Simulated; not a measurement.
**Fe3Si: which magnetic order is lowest**

Wanted: the moments of Fe3Si and the energy of each order that was tried.

Main program and level: unnamed code; PBEsol; plane-wave spin-polarised DFT, collinear, PAW, self-consistent single point; PAW set soft_1.

## Step 1: Starting point

It takes space group P4/mmm (No. 123, tetragonal). The conventional cell has a = 2.836 Å, b = 2.836 Å, c = 5.507 Å, α = 90.00°, β = 90.00°, γ = 90.00°. Nearest to Fe lie 4 Si at 2.41 Å and 5 Fe at 2.46 to 2.67 Å. Fe has 8 Fe at 2.46 Å and 2 Si at 2.75 Å nearest. Si has 10 Fe at 2.41 to 2.75 Å nearest. Farther neighbours are not listed.

Structure file:

```cif
data_structure
_symmetry_space_group_name_H-M 'P 1'
_symmetry_Int_Tables_number 1
_cell_length_a 2.8356
_cell_length_b 2.8356
_cell_length_c 5.5070
_cell_angle_alpha 90.000
_cell_angle_beta 90.000
_cell_angle_gamma 90.000
_cell_volume 44.28
loop_
_atom_site_label
_atom_site_type_symbol
_atom_site_fract_x
_atom_site_fract_y
_atom_site_fract_z
_atom_site_occupancy
Fe1 Fe 0.50000 0.50000 0.75777 1
Fe2 Fe 0.00000 0.00000 0.50000 1
Fe3 Fe 0.50000 0.50000 0.24224 1
Si4 Si 0.00000 0.00000 0.00000 1
```

## Step 2: Start 1: ferro +++

The first start has every moment pointing the same way.

The input, input.yaml:

```yaml
crystal:
  lattice:
    - [2.835638, 0.0, 0.0]
    - [0.0, 2.835638, 0.0]
    - [0.0, 0.0, 5.507041]
  atoms:
    - { symbol: Fe, position: [0.5, 0.5, 0.757765], spin: 2.8 }
    - { symbol: Fe, position: [0.0, 0.0, 0.5], spin: 2.8 }
    - { symbol: Fe, position: [0.5, 0.5, 0.242235], spin: 2.8 }
    - { symbol: Si, position: [0.0, 0.0, 0.0] }
magnetization:
  spin_polarized: true
kpoints:
  mp_grid: { grid: [14, 14, 8] }
hamiltonian:
  xc: pbesol
  pseudopotentials: { kind: paw, paw: { folder: soft_1 }, xc_functional: pbe }
scf:
  occupations: { method: fermi_dirac, width: 0.1 }
  lower_state_search: "off"
checkpoint:
  write: ground.run
  compress: false
  write_wavefunctions: false
  write_every: 100000
```

Command:

```sh
> dft run input.yaml --threads 4 --pin off --max-ram 8192MiB --backend cpu --events-out ev --progress --plain --runs-dir out
```

Numbers of over 12 decimals in the logs are rounded to 6 here.

The log of the run:

```text
Engine: dft, aarch64-unknown-linux-gnu
Pseudopotentials: kind: paw
Pseudopotential: Fe, paw, valence charge 16, recommended cutoff 420 eV (normal), soft_1/Fe.paw
Pseudopotential: Si, paw, valence charge 4, recommended cutoff 420 eV (normal), soft_1/Si.paw
Functional definition: PBEsol
  exchange = pbesol_x
  correlation = pbesol_c
Crystal: 4 atoms, lattice volume = 44.281 Å³
Basis set: ecut = 420 eV, 871 PW (Γ)
Bands: 37, of which v1, the nominal top of the filled ones, is band 26 counted from 1 (25 counted from 0)
Symmetry: 16 space group operations
Space group: P4/mmm (ITA 123), of the structure as read, at distance tolerance 3.5e-5 Å
Magnetic group: BNS 123.339 (UNI 999), of the structure as read, at distance tolerance 3.5e-5 Å
k-points: 180 of 1568
Non-local potential: Fe, projectors of the file, l = 0: 3, l = 1: 2, l = 2: 3, l = 3: 1
Non-local potential: Si, projectors of the file, l = 0: 2, l = 1: 2, l = 2: 1
PAW form: soft (Blöchl's): semilocal exchange-correlation on the pseudo side does not see the compensation charge
PAW frozen core: Fe, regenerated for the run's functional, and the local potential with it (the file was generated under x = pbe(κ = 0.804, μ = 0.219515), c = pbe(β = 0.066725))
PAW frozen core: Si, regenerated for the run's functional, and the local potential with it (the file was generated under x = pbe(κ = 0.804, μ = 0.219515), c = pbe(β = 0.066725))
PAW one-centre angular grid: Fe, 590 points (default); XC on 64 Gauss nodes
PAW one-centre angular grid: Si, 110 points (default); XC on 64 Gauss nodes
Initial density: superposition of atomic densities (chi_scale 0.1, normalization cell)
Starting moments: Σ|m| = 8.4 μB on 3 of 4 sites
Initial wavefunctions: pseudopotential atomic-orbital guess
Functional: x = pbesol(κ = 0.804, μ = 0.123457), c = pbesol(β = 0.046)
iter 1 solved again at ethr=2.10e-3 eV; its pass at ethr=3.10e-3 eV (dr2=1.09e0 eV) is discarded
SCF iter   1: F=—  HF=-13968.772367 eV  |F-HF|=—  |Δ(HF+E_count)|=         —  Δρ=7.41e-2 (↑7.41e-2 ↓5.86e-2)  dr2=1.09e0  dr2_m=1.55e0  M=6.194 μB ∫|m|=6.479 μB  β_m=0.30  ethr=2.10e-3  ⟨swp⟩=1.0  Hψ=65076  notcnv=0
preconditioner: auto → Kerker (q_TF=auto, 2.802 Å⁻¹)  [metal: Δε(μ)=0.005 eV  Ē_g=8.347 eV  σ=0.100 eV  W_gap=0.01  n_scr=16 (ndim 8)  ℏωp=29.5 eV  f_vac=0.000  D(μ)=3.98/eV (n_scr^D=46)]
spin=Collinear: Kerker preconditioning applied to the charge; magnetization (m = ρ↑ − ρ↓) channel mixes plain (no charge-response kernel on spin).
SCF iter   2: F=—  HF=-13968.947409 eV  |F-HF|=—  |Δ(HF+E_count)|=   1.75e-1  Δρ=5.73e-2 (↑5.73e-2 ↓4.15e-2)  dr2=8.35e-1  dr2_m=8.91e-1  M=6.038 μB ∫|m|=6.372 μB  β_m=0.30  ethr=2.09e-3  ⟨swp⟩=2.0  Hψ=16844  notcnv=0
SCF iter   3: F=—  HF=-13969.059096 eV  |F-HF|=—  |Δ(HF+E_count)|=   1.12e-1  Δρ=5.17e-2 (↑4.15e-2 ↓5.17e-2)  dr2=6.80e-1  dr2_m=7.56e-1  M=5.841 μB ∫|m|=6.232 μB  β_m=0.30  ethr=1.61e-3  ⟨swp⟩=2.0  Hψ=17872  notcnv=0  defer=259
SCF iter   4: F=—  HF=-13969.033127 eV  |F-HF|=—  |Δ(HF+E_count)|=   2.60e-2  Δρ=3.38e-2 (↑3.38e-2 ↓2.92e-2)  dr2=1.52e-1  dr2_m=3.83e-1  M=5.778 μB ∫|m|=6.186 μB  β_m=0.30  ethr=1.31e-3  ⟨swp⟩=2.1  Hψ=19751  notcnv=0  defer=566
SCF iter   5: F=—  HF=-13969.082906 eV  |F-HF|=—  |Δ(HF+E_count)|=   4.98e-2  Δρ=2.89e-2 (↑2.58e-2 ↓2.89e-2)  dr2=6.32e-3  dr2_m=3.02e-1  M=5.677 μB ∫|m|=6.112 μB  β_m=0.30  ethr=2.93e-4  ⟨swp⟩=2.0  Hψ=20022  notcnv=0  defer=645
SCF iter   6: F=—  HF=-13969.121060 eV  |F-HF|=—  |Δ(HF+E_count)|=   3.82e-2  Δρ=2.53e-2 (↑2.20e-2 ↓2.53e-2)  dr2=1.06e-2  dr2_m=2.26e-1  M=5.589 μB ∫|m|=6.037 μB  β_m=0.30  ethr=1.22e-5  ⟨swp⟩=2.5  Hψ=19631  notcnv=0  defer=645
SCF iter   7: F=—  HF=-13969.146991 eV  |F-HF|=—  |Δ(HF+E_count)|=   2.59e-2  Δρ=2.05e-2 (↑1.94e-2 ↓2.05e-2)  dr2=3.35e-3  dr2_m=1.61e-1  M=5.519 μB ∫|m|=5.974 μB  β_m=0.30  ethr=1.22e-5  ⟨swp⟩=2.1  Hψ=16607  notcnv=0  defer=645
SCF iter   8: F=—  HF=-13969.165104 eV  |F-HF|=—  |Δ(HF+E_count)|=   1.81e-2  Δρ=1.67e-2 (↑1.67e-2 ↓1.67e-2)  dr2=1.58e-4  dr2_m=1.14e-1  M=5.459 μB ∫|m|=5.917 μB  β_m=0.30  ethr=6.45e-6  ⟨swp⟩=2.0  Hψ=18098  notcnv=0  defer=644
SCF iter   9: F=—  HF=-13969.177403 eV  |F-HF|=—  |Δ(HF+E_count)|=   1.23e-2  Δρ=1.50e-2 (↑1.44e-2 ↓1.50e-2)  dr2=1.15e-3  dr2_m=8.78e-2  M=5.402 μB ∫|m|=5.862 μB  β_m=0.30  ethr=3.04e-7  ⟨swp⟩=2.0  Hψ=22289  notcnv=0  defer=644
[...]
spin-set hold released at iteration 15 (site moments' squared step at or under half its running peak, from the soft ceiling on): the magnetisation degrees of freedom join the quasi-Newton model from the next iteration; the mixer history was flushed
[...]
SCF iter  24: F=—  HF=-13969.218308 eV  |F-HF|=—  |Δ(HF+E_count)|=   3.27e-6  Δρ=5.67e-5 (↑4.14e-5 ↓5.67e-5)  dr2=5.19e-6  dr2_m=7.20e-8  M=4.832 μB ∫|m|=5.218 μB  β_m=0.85  ethr=2.28e-7  ⟨swp⟩=1.2  Hψ=12783  notcnv=0  defer=634
SCF iter  25: F=—  HF=-13969.218309 eV  |F-HF|=—  |Δ(HF+E_count)|=   9.87e-7  Δρ=5.54e-5 (↑3.23e-5 ↓5.54e-5)  dr2=4.06e-6  dr2_m=6.54e-8  M=4.831 μB ∫|m|=5.217 μB  β_m=0.87  ethr=9.97e-9  ⟨swp⟩=1.1  Hψ=12742  notcnv=0  defer=634
iter 26 met the thresholds in force, and the SCF goes on: an eigenvalue changes by 1.26 meV, over its tolerance of 0.50 meV (output.eigenvalues, Limitations)
SCF iter  26: F=-13969.218309 eV  HF=-13969.218309 eV  |F-HF|=3.92e-8  |Δ(HF+E_count)|=   1.81e-7  Δρ=6.64e-6 (↑6.64e-6 ↓3.34e-6)  dr2=3.90e-8  dr2_m=2.67e-9  M=4.831 μB ∫|m|=5.216 μB  β_m=0.94  ethr=1.92e-10  ⟨swp⟩=1.6  Hψ=28472  notcnv=0
iter 27 met the thresholds in force, and the SCF goes on: an eigenvalue changes by 1.08 meV, over its tolerance of 0.50 meV (output.eigenvalues, Limitations)
SCF iter  27: F=-13969.218309 eV  HF=-13969.218309 eV  |F-HF|=7.20e-8  |Δ(HF+E_count)|=   6.83e-9  Δρ=8.60e-6 (↑8.60e-6 ↓5.25e-6)  dr2=6.75e-8  dr2_m=1.42e-9  M=4.831 μB ∫|m|=5.216 μB  β_m=1.00  ethr=7.50e-11  ⟨swp⟩=1.0  Hψ=36276  notcnv=0
Mixer restart at iter 27: flushing history
SCF iter  28: F=-13969.218301 eV  HF=-13969.218309 eV  |F-HF|=8.63e-6  |Δ(HF+E_count)|=   5.66e-7  Δρ=8.65e-5 (↑5.16e-5 ↓8.65e-5)  dr2=8.70e-6  dr2_m=1.79e-7  M=4.831 μB ∫|m|=5.216 μB  β_m=1.00  ethr=7.50e-11  ⟨swp⟩=3.0  Hψ=24047  notcnv=0  defer=640  κ⁻¹=1.0e0(r=1)
SCF iter  29: F=-13969.218308 eV  HF=-13969.218309 eV  |F-HF|=1.15e-6  |Δ(HF+E_count)|=   4.79e-7  Δρ=2.81e-5 (↑2.00e-5 ↓2.81e-5)  dr2=1.18e-6  dr2_m=3.96e-8  M=4.831 μB ∫|m|=5.216 μB  β_m=1.00  ethr=7.50e-11  ⟨swp⟩=2.7  Hψ=23167  notcnv=0  defer=640  κ⁻¹=2.0e-2(r=2)
SCF iter  30: F=-13969.218309 eV  HF=-13969.218309 eV  |F-HF|=8.49e-9  |Δ(HF+E_count)|=   9.61e-8  Δρ=1.96e-6 (↑1.06e-6 ↓1.96e-6)  dr2=9.47e-9  dr2_m=5.52e-10  M=4.831 μB ∫|m|=5.216 μB  ethr=7.50e-11  ⟨swp⟩=1.0  Hψ=36784  notcnv=0
SCF 1 converged in 30 iterations: F = -13969.218309 eV  dr2 = 9.47e-9
  greatest PAW one-centre occupation: 1.001 electrons in one spin orbital (limit 2), on the Fe atom at site 1 (counted from 0), in its partial waves of l = 1
SCF converged after 30 iterations
an eigenvalue changed by more than its tolerance at an iteration that met the thresholds in force, so the SCF went on 2 times, its first undamped step at iteration 27: the last check found none over its tolerance
Magnetization: 4.8311 μB (28.4156 up, 23.5844 down)
Absolute magnetization: 5.2175 μB (∫|ρ↑−ρ↓|, with the PAW one-centre terms)
Spin contamination: 0.0901 ħ² per cell (⟨S²⟩ above its minimum at these occupations)
Per-site moments (μB) at R_I (Å): [(1.176246, 0.993429), (2.613485, 1.013396), (1.176246, 0.993429), (-0.054675, 0.993429)]
Free energy (F): -13969.218309 eV
Harris-Foulkes:  -13969.218309 eV  (|F-HF|=8.49e-9)
Internal energy: -13969.093277 eV  (E = F + TS)
E sigma→0 (E₀):  -13969.155793 eV
Entropy (-TS):   -0.125032 eV (-31.258 meV/atom)
Fermi energy:    17.740162 eV
--- Per-component energies (eV) ---
  E_band       = -627.102870
  E_kinetic    = 1043.415829
  E_local      = -7390.093305  (includes V_loc(G=0)·N_el)
  E_nonlocal   = 893.600915
  E_hartree    = 3139.319936
  E_xc         = -389.790340
  E_vxc        = -478.650273  (∫ρ·V_xc dr)
  E_paw        = -4549.372815  (= ΣΔE_a)
  E_vpaw       = -974.014701  (= ΣTr[D̂ρ^β])
  E_aug_tail   = -0.002940  (compensation charges beyond the density's cutoff)
  E_ewald      = -6716.739724
  E_core_change = 0.569167  (= ΣΔE_core)
  E_smearing   = -0.125032  (= −TS)
  E_closure    = -0.000000  (closes the sum)
  Σ components = -13969.218309   (vs F -13969.218309, Δ=0.00e0)
```

Elapsed: 24 s, on 4 threads of Arm Neoverse V1, shared host; peak memory 0.61 GiB.

Site moment by atom:

| atom | site moment (μB) |
| --- | --- |
| Fe1 | 1.18 |
| Fe2 | 2.61 |
| Fe3 | 1.18 |
| Si4 | -0.05 |

The run ends ferromagnetic, with moments up to 2.61 μB.

## Step 3: Start 2: ferri +−+

Now an order with opposed moments, at the same cutoff and smearing.

Changes to input.yaml since step 2:

```diff
@@ -7,3 +7,3 @@
     - { symbol: Fe, position: [0.5, 0.5, 0.757765], spin: 2.8 }
-    - { symbol: Fe, position: [0.0, 0.0, 0.5], spin: 2.8 }
+    - { symbol: Fe, position: [0.0, 0.0, 0.5], spin: -2.8 }
     - { symbol: Fe, position: [0.5, 0.5, 0.242235], spin: 2.8 }
```

The log of the run:

```text
[...]
Crystal: 4 atoms, lattice volume = 44.281 Å³
Basis set: ecut = 420 eV, 871 PW (Γ)
Bands: 37, of which v1, the nominal top of the filled ones, is band 26 counted from 1 (25 counted from 0)
[... 1 set-up line left out ...]
[...]
k-points: 180 of 1568
[...]
Starting moments: Σ|m| = 8.4 μB on 3 of 4 sites
[...]
SCF iter   1: F=—  HF=-13967.984713 eV  |F-HF|=—  |Δ(HF+E_count)|=         —  Δρ=8.91e-2 (↑8.07e-2 ↓8.91e-2)  dr2=1.76e0  dr2_m=2.47e0  M=1.074 μB ∫|m|=6.004 μB  β_m=0.30  ethr=3.10e-3  ⟨swp⟩=5.1  Hψ=48093  notcnv=0  defer=44
[...]
SCF iter  41: F=-13969.218309 eV  HF=-13969.218309 eV  |F-HF|=9.91e-9  |Δ(HF+E_count)|=   1.80e-7  Δρ=2.13e-6 (↑2.13e-6 ↓1.97e-6)  dr2=1.07e-8  dr2_m=4.80e-10  M=-4.831 μB ∫|m|=5.216 μB  ethr=2.26e-11  ⟨swp⟩=1.1  Hψ=37759  notcnv=0
SCF 1 converged in 41 iterations: F = -13969.218309 eV  dr2 = 1.07e-8
[...]
SCF converged after 41 iterations
[...]
Magnetization: -4.8311 μB (23.5845 up, 28.4155 down)
Absolute magnetization: 5.2174 μB (∫|ρ↑−ρ↓|, with the PAW one-centre terms)
[...]
Per-site moments (μB) at R_I (Å): [(-1.176213, 0.993429), (-2.613480, 1.013396), (-1.176213, 0.993429), (0.054671, 0.993429)]
Free energy (F): -13969.218309 eV
[...]
Internal energy: -13969.093276 eV  (E = F + TS)
E sigma→0 (E₀):  -13969.155792 eV
Entropy (-TS):   -0.125033 eV (-31.258 meV/atom)
Fermi energy:    17.740150 eV
[...]
```

The job ended after 31 s (4 threads; peak memory 0.63 GiB).

Site moment by atom:

| atom | site moment (μB) |
| --- | --- |
| Fe1 | -1.18 |
| Fe2 | -2.61 |
| Fe3 | -1.18 |
| Si4 | 0.05 |

The run ends ferromagnetic, with moments up to 2.61 μB; some typed moments turned over.

## Step 4: Run 3 (antiferro q=(1/2,1/2,1/2) +−+−+−)

Wavevectors q are in fractions of the reciprocal vectors of the first cell as typed.

This order needs a doubled cell of 8 atoms.

input.yaml, the sections that differ from step 3:

```yaml
crystal:
  lattice:
    - [5.671276, 0.0, 0.0]
    - [2.835638, 2.835638, 0.0]
    - [2.835638, 0.0, 5.507041]
  atoms:
    - { symbol: Fe, position: [0.6211175, 0.5, 0.757765], spin: 2.8 }
    - { symbol: Fe, position: [0.1211175, 0.5, 0.757765], spin: -2.8 }
    - { symbol: Fe, position: [0.75, 0.0, 0.5], spin: 2.8 }
    - { symbol: Fe, position: [0.25, 0.0, 0.5], spin: -2.8 }
    - { symbol: Fe, position: [0.8788825, 0.5, 0.242235], spin: 2.8 }
    - { symbol: Fe, position: [0.3788825, 0.5, 0.242235], spin: -2.8 }
    - { symbol: Si, position: [0.0, 0.0, 0.0] }
    - { symbol: Si, position: [0.5, 0.0, 0.0] }
kpoints:
  mp_grid: { grid: [14, 14, 14] }
# magnetization, hamiltonian, scf, checkpoint: as in step 3
```

The log of the run:

```text
[...]
Crystal: 8 atoms, lattice volume = 88.563 Å³
Basis set: ecut = 420 eV, 1727 PW (Γ)
Bands: 73, of which v1, the nominal top of the filled ones, is band 52 counted from 1 (51 counted from 0)
Symmetry: 8 space group operations
[...]
k-points: 428 of 2744
[...]
Starting moments: Σ|m| = 16.8 μB on 6 of 8 sites
[...]
Free energy (F): -27938.099291 eV
[...]
Internal energy: -27937.835656 eV  (E = F + TS)
E sigma→0 (E₀):  -27937.967473 eV
Entropy (-TS):   -0.263635 eV (-32.954 meV/atom)
Fermi energy:    17.884584 eV
[...]
[key lines of the parts left out:]
SCF converged after 26 iterations
Magnetization: 0.0000 μB (52.0000 up, 52.0000 down)
```

Elapsed: 1.8 min, on 4 threads; peak memory 2.8 GiB; 7 min of CPU time.

Site moment by atom:

| atom | site moment (μB) |
| --- | --- |
| Fe1 | 0.00 |
| Fe2 | 0.00 |
| Fe3 | 2.57 |
| Fe4 | -2.57 |
| Fe5 | 0.00 |
| Fe6 | 0.00 |
| Si7 | 0.00 |
| Si8 | 0.00 |

The run ends antiferromagnetic, with moments up to 2.57 μB; some typed moments fell under 0.15 μB, 42.2 meV an atom above the first run in free energy.

## Step 5: Run 4 (antiferro q=(0,1/2,0) +−+−−+)

A self-consistent run from these starting moments shows which magnetic state they lead to.

This order needs a doubled cell of 8 atoms.

This run holds the same structure in another cell (a 5.671 → 2.836 Å, b 4.010 → 5.671 Å, c 6.194 → 5.507 Å, α 71.1 → 90.0°, β 62.8 → 90.0°, γ 45.0 → 90.0°).

input.yaml, the sections that differ from step 4:

```yaml
crystal:
  lattice:
    - [2.835638, 0.0, 0.0]
    - [0.0, 5.671276, 0.0]
    - [0.0, 0.0, 5.507041]
  atoms:
    - { symbol: Fe, position: [0.5, 0.25, 0.757765], spin: 2.8 }
    - { symbol: Fe, position: [0.5, 0.75, 0.757765], spin: -2.8 }
    - { symbol: Fe, position: [0.0, 0.0, 0.5], spin: 2.8 }
    - { symbol: Fe, position: [0.0, 0.5, 0.5], spin: -2.8 }
    - { symbol: Fe, position: [0.5, 0.25, 0.242235], spin: -2.8 }
    - { symbol: Fe, position: [0.5, 0.75, 0.242235], spin: 2.8 }
    - { symbol: Si, position: [0.0, 0.0, 0.0] }
    - { symbol: Si, position: [0.0, 0.5, 0.0] }
kpoints:
  mp_grid: { grid: [14, 7, 8] }
# magnetization, hamiltonian, scf, checkpoint: as in step 4
```

The log of the run:

```text
[...]
Crystal: 8 atoms, lattice volume = 88.563 Å³
Basis set: ecut = 420 eV, 1729 PW (Γ)
Bands: 73, of which v1, the nominal top of the filled ones, is band 52 counted from 1 (51 counted from 0)
Symmetry: 4 space group operations
[...]
k-points: 232 of 784
[...]
Starting moments: Σ|m| = 16.8 μB on 6 of 8 sites
[...]
Per-site moments (μB) at R_I (Å): [(6.035699499955704e-6, 0.993429), (-6.0356994999747465e-6, 0.993429), (2.617398, 1.013396), (-2.617398, 1.013396), (-6.035699500044571e-6, 0.993429), (6.035699499998832e-6, 0.993429), (-0.010060, 0.993429), (0.010060, 0.993429)]
Free energy (F): -27938.021944 eV
[...]
Internal energy: -27937.738761 eV  (E = F + TS)
E sigma→0 (E₀):  -27937.880352 eV
Entropy (-TS):   -0.283183 eV (-35.398 meV/atom)
Fermi energy:    17.905275 eV
[...]
[key lines of the parts left out:]
SCF converged after 30 iterations
Magnetization: 0.0000 μB (52.0000 up, 52.0000 down)
```

It took 63 s on 4 threads; peak memory 1.7 GiB.

The run ends antiferromagnetic, with moments up to 2.62 μB; some typed moments fell under 0.15 μB, 51.8 meV an atom above the first run in free energy.

## Step 6: Run 5 (antiferro q=(1/2,1/2,0) +−+−+−)

The density is converged from the given moments; the state reached depends on that start.

This order needs a doubled cell of 8 atoms.

This run holds the same structure in another cell (a 2.836 → 5.671 Å, b 5.671 → 4.010 Å, γ 90.0 → 45.0°).

input.yaml, the sections that differ from step 5:

```yaml
crystal:
  lattice:
    - [5.671276, 0.0, 0.0]
    - [2.835638, 2.835638, 0.0]
    - [0.0, 0.0, 5.507041]
  atoms:
    - { symbol: Fe, position: [0.0, 0.5, 0.757765], spin: 2.8 }
    - { symbol: Fe, position: [0.5, 0.5, 0.757765], spin: -2.8 }
    - { symbol: Fe, position: [0.0, 0.0, 0.5], spin: 2.8 }
    - { symbol: Fe, position: [0.5, 0.0, 0.5], spin: -2.8 }
    - { symbol: Fe, position: [0.0, 0.5, 0.242235], spin: 2.8 }
    - { symbol: Fe, position: [0.5, 0.5, 0.242235], spin: -2.8 }
    - { symbol: Si, position: [0.0, 0.0, 0.0] }
    - { symbol: Si, position: [0.5, 0.0, 0.0] }
kpoints:
  mp_grid: { grid: [7, 14, 8] }
# magnetization, hamiltonian, scf, checkpoint: as in step 5
```

The log of the run:

```text
[...]
Crystal: 8 atoms, lattice volume = 88.563 Å³
Basis set: ecut = 420 eV, 1731 PW (Γ)
Bands: 73, of which v1, the nominal top of the filled ones, is band 52 counted from 1 (51 counted from 0)
[... 1 set-up line left out ...]
[...]
k-points: 160 of 784
[...]
Starting moments: Σ|m| = 16.8 μB on 6 of 8 sites
[...]
Per-site moments (μB) at R_I (Å): [(-1.669401697777282e-5, 0.993429), (1.669401697781378e-5, 0.993429), (2.568415, 1.013396), (-2.568415, 1.013396), (-1.6694016977692486e-5, 0.993429), (1.669401697769233e-5, 0.993429), (0.014926, 0.993429), (-0.014926, 0.993429)]
Free energy (F): -27938.063850 eV
[...]
Internal energy: -27937.783362 eV  (E = F + TS)
E sigma→0 (E₀):  -27937.923606 eV
Entropy (-TS):   -0.280488 eV (-35.061 meV/atom)
Fermi energy:    17.899597 eV
[...]
[key lines of the parts left out:]
SCF converged after 32 iterations
Magnetization: 0.0000 μB (52.0000 up, 52.0000 down)
```

Elapsed: 47 s, on 4 threads; peak memory 1.3 GiB.

The run ends antiferromagnetic, with moments up to 2.57 μB; some typed moments fell under 0.15 μB, 46.6 meV an atom above the first run in free energy.

## Step 7: The states side by side

Lowest of the starts tried; no proof of the ground state; «order kept» is no where a typed moment turned over or fell under 0.15 μB. Ranking, by row:

| typed order | final state | order kept | energy over the lowest (meV an atom) | energy (meV a magnetic atom) | largest moment (μB) | net moment (μB a cell) | atoms |
| --- | --- | --- | --- | --- | --- | --- | --- |
| ferro +++ | ferromagnetic | yes | 0 | 0 | 2.613 | 4.831 | 4 |
| ferri +-+ | ferromagnetic | no | 0 | 0 | 2.613 | -4.831 | 4 |
| antiferro q=(1/2,1/2,1/2) +-+-+- | antiferromagnetic | no | 42.17 | 56.22 | 2.574 | 0 | 8 |
| antiferro q=(1/2,1/2,0) +-+-+- | antiferromagnetic | no | 46.6 | 62.13 | 2.568 | 0 | 8 |
| antiferro q=(0,1/2,0) +-+--+ | antiferromagnetic | no | 51.83 | 69.11 | 2.617 | 0 | 8 |

## Step 8: What came out

| Property | Result |
| --- | --- |
| lowest state found | ferromagnetic (typed ferro +++) |
| largest site moment in that state | 2.61 μB |
| net moment a cell in that state | 4.83 μB |
| next state | antiferromagnetic, 56.2 meV a magnetic atom higher |

**Reading.** Of the runs that finished, the ferromagnetic state from the start «ferro +++» lies lowest, with moments up to 2.61 μB, 56 meV a magnetic atom below the next, an antiferromagnetic state. 4 of 5 starts lost or turned typed moments, so their energies belong to the state reached, not the one typed. A coupling run on the lowest state with moments reads a negative rotation (-27 meV a cell at q = (0.00, 0.00, -0.50) of its cell, a point of a coarse mesh), so another order, collinear or not, may lie lower; for orders in the ranking the self-consistent energies outweigh this reading.

To bear in mind: The k meshes of the cells are not all equivalent, which blurs small differences. Only free energies at a smearing of 0.1 eV are compared; with states at the Fermi level the differences shift at zero width. Only the starts of this study were tried, which is no proof of the ground state: further patterns and wavevectors are not in the ranking. The cell is a computed entry of a database, at its computed volume; whether it is the phase that this substance takes at low temperature was not checked, so the results belong to this structure alone. The program's own search for lower states was off in the run that this rests on.

[Logs and program files are shortened in this print: banners, set-up blocks, solver, clock and traceback lines can be left out without a mark of their own.]

[Logs are printed without paths, hosts, clocks, repeated set-up lines and the standing remarks that a program may print on its own settings, such as how far it seeks lower states.]

[Hosts, paths, dates, database ids (printed as entryN), source tags and the programs' standing remarks are cut or masked in the printed files.]

[Where a cell is said to come from a database of computed structures, the database is the Materials Project.]
